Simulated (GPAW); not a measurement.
# Cost against accuracy in the optics of PbSe (Clausthalite), part 2 of 2

How far do the settings move the optical read-outs of PbSe (Clausthalite)?

GPAW 26.7.0; DFT, LDA, plane-wave PAW (GPAW data sets), scalar-relativistic, RPA, optical limit.

So far. Step 5 (Local-field cutoff, 130 eV): The conductivity's main peak above 1 eV stays at 2.47 eV and the centre of weight of the strongest loss peak stays at 15.1 eV, at about the same cost with the bands' step included (this step alone took 60 s, against 49 s). Step 5 (Local-field cutoff, 130 eV): The Im ε (base run) has its highest peak at 2.36 eV.

### 6. Carrier damping, 0.01 eV (continued)

The runs together. Im ε against photon energy; read off at these points:

```
photon energy (eV)  base run  carrier damping, 0.01 eV
               1.0      6.85                      6.85
               2.0      27.5                      27.5
               2.4      34.8                      34.8
               3.0      22.4                      22.4
               4.0      8.47                      8.47
               5.0      3.62                      3.62
               6.0      2.41                      2.41
               7.0      2.56                      2.56
               8.0      2.87                      2.87
               9.0      1.87                      1.87
              10.0      1.52                      1.52
              11.0      1.21                      1.21
              12.0      1.04                      1.04
              13.0     0.921                     0.921
              14.0     0.583                     0.583
              15.0     0.384                     0.384
              16.0     0.311                     0.311
              17.0     0.300                     0.300
              18.0     0.482                     0.482
              19.0     0.635                     0.635
              20.0     0.505                     0.505
              21.0     0.539                     0.539
              22.0     0.372                     0.372
              23.0     0.266                     0.266
              24.0     0.221                     0.221
              25.0     0.207                     0.207
              26.0     0.259                     0.259
              27.0     0.290                     0.290
              28.0     0.284                     0.284
              29.0     0.200                     0.200
```

The conductivity's main peak above 1 eV stays at 2.47 eV and the centre of weight of the strongest loss peak stays at 15.1 eV, at about the same cost with the bands' step included (this step alone took 50 s, against 49 s).

The Im ε (base run) has its highest peak at 2.36 eV.

### 7. Tetrahedron sum

Another way to do the sum over the zone.

df.py

```python
from gpaw.response.df import DielectricFunction

df = DielectricFunction('full.gpw', frequencies={'type': 'nonlinear', 'domega0': 0.03, 'omega2': 8},
                        ecut=80,
                        eta=0.2,
                        nbands=39,
                        integrationmode='tetrahedron integration',
                        rate=0.1,
                        txt='df.txt')
for direction in ['x']:
    df.get_dielectric_function(xc='RPA', direction=direction, filename=f'df_{direction}.csv')
```

Launch:

```console
$ OMP_NUM_THREADS=1 python df.py
```

What it wrote:

```text
Using integrator: TetrahedronIntegrator
NonLinearFrequencyDescriptor(from 0.000 to 49.462 eV, 464 points)
Nonperiodic BCs:  [False False False]
Using integrator: TetrahedronIntegrator
NonLinearFrequencyDescriptor(from 0.000 to 49.462 eV, 464 points)
Nonperiodic BCs:  [False False False]
Using integrator: TetrahedronIntegrator

Calculating chi0 body with:
    Ground state adapter containing:
    Number of spins: 1
    Number of kpoints: 4096
    Number of irreducible kpoints: 145
    Number of completely occupied states: 9
    Number of partially occupied states: 11

[...]
In total 48 allowed symmetries.

145 groups of equivalent kpoints. 96.4599609375% reduction.

Calculating drude chi0 with:
    Number of frequency points:464
    Plasma frequency decay rate: 0.1 eV

    Ground state adapter containing:
    Number of spins: 1
    Number of kpoints: 4096
    Number of irreducible kpoints: 145
    Number of completely occupied states: 9
    Number of partially occupied states: 11

Symmetries of q_c:
    Direct symmetries (Uq -> q): 48
    Indirect symmetries (TUq -> q): 0
In total 48 allowed symmetries.

145 groups of equivalent kpoints. 96.4599609375% reduction.

Plasma frequency:
[[0.+0.j 0.+0.j 0.+0.j]
 [0.+0.j 0.+0.j 0.+0.j]
 [0.+0.j 0.+0.j 0.+0.j]]
```

Run time: 61 s. Hardware: 1 thread of Intel Xeon Platinum 8175M at 2.50GHz (Skylake/Cascade Lake), shared host; peak memory 0.42 GiB.

Read-outs, printed or worked out from the files:

```
main peak of the optical conductivity above 1 eV, first axis : 2.632 eV
centre of weight of the strongest loss peak in the window    : 15.28 eV
```

The tetrahedron sum gives smoother curves; where it departs from the point sum, at least one of the two isn't converged on this mesh.

The runs together. Table of Im ε by photon energy; read off at these points:

```
photon energy (eV)  base run  tetrahedron sum
               1.0      6.85             8.16
               2.0      27.5             23.2
               2.4      34.8             33.7
               2.5      33.7             35.0
               3.0      22.4             25.1
               4.0      8.47             9.53
               5.0      3.62             4.22
               6.0      2.41             2.73
               7.0      2.56             2.62
               8.0      2.87             2.81
               9.0      1.87             1.86
              10.0      1.52             1.54
              11.0      1.21             1.22
              12.0      1.04             1.06
              13.0     0.921            0.946
              14.0     0.583            0.594
              15.0     0.384            0.388
              16.0     0.311            0.321
              17.0     0.300            0.301
              18.0     0.482            0.485
              19.0     0.635            0.647
              20.0     0.505            0.511
              21.0     0.539            0.544
              22.0     0.372            0.367
              23.0     0.266            0.264
              24.0     0.221            0.227
              25.0     0.207            0.205
              26.0     0.259            0.262
              27.0     0.290            0.298
              28.0     0.284            0.292
              29.0     0.200            0.199
```

The conductivity's main peak above 1 eV goes from 2.47 to 2.63 eV and the centre of weight of the strongest loss peak goes from 15.1 to 15.3 eV, at about the same cost with the bands' step included (this step alone took 61 s, against 49 s).

### 8. Runs side by side

Times include the step that made the bands; memory is that of the last step alone.

Times are for 1 thread of Intel Xeon Platinum 8175M at 2.50GHz (Skylake/Cascade Lake), shared host. The runs compared:

```
no.                         run  main peak of the optical conductivity above 1 eV, first axis (eV)  centre of weight of the strongest loss peak in the window (eV)     time  memory (GiB)
  1    dielectric function, RPA                                                              2.470                                                           15.08  5.5 min          0.41
  2  local-field cutoff, 130 eV                                                              2.473                                                           15.09  5.6 min          0.93
  3    carrier damping, 0.01 eV                                                              2.470                                                           15.08  5.5 min          0.41
  4             tetrahedron sum                                                              2.632                                                           15.28  5.7 min          0.42
```

### 9. Outcome

```json
{"main peak of the optical conductivity above 1 eV, first axis": "2.47 eV", "centre of weight of the strongest loss peak in the window, first axis": "15.1 eV"}
```

The centre of weight of the loss peak moves most in “tetrahedron sum” (+1 %). It changes by under 1 % in “local-field cutoff, 130 eV” and “carrier damping, 0.01 eV”. The carriers' damping of 0.1 eV is typed, not computed; it shapes the response at the lowest energies. Spin-orbit coupling is left out although heavy atoms are present. The sum runs over mesh points, so small or evenly spaced maxima can still be ripples of the mesh. The curves end at 29 eV, about where the summed bands run out. The gap is so small that the smearing puts carriers across it; at a true gap they would be absent, and excitons are missing too. GPAW's carrier term has the form −ωp²/(ω + i·rate)², which damps like twice the rate and fails at low energy, so the curves leave the lowest energies out.

[Machine, clock and banner lines and Python warnings are left out of the logs.]

[Logs are printed without paths, hosts, clocks, repeated set-up lines and the standing remarks that a program may print on its own settings, such as how far it seeks lower states.]

[Hosts, paths, dates, database ids (printed as entryN), source tags and the programs' standing remarks are cut or masked in the printed files.]
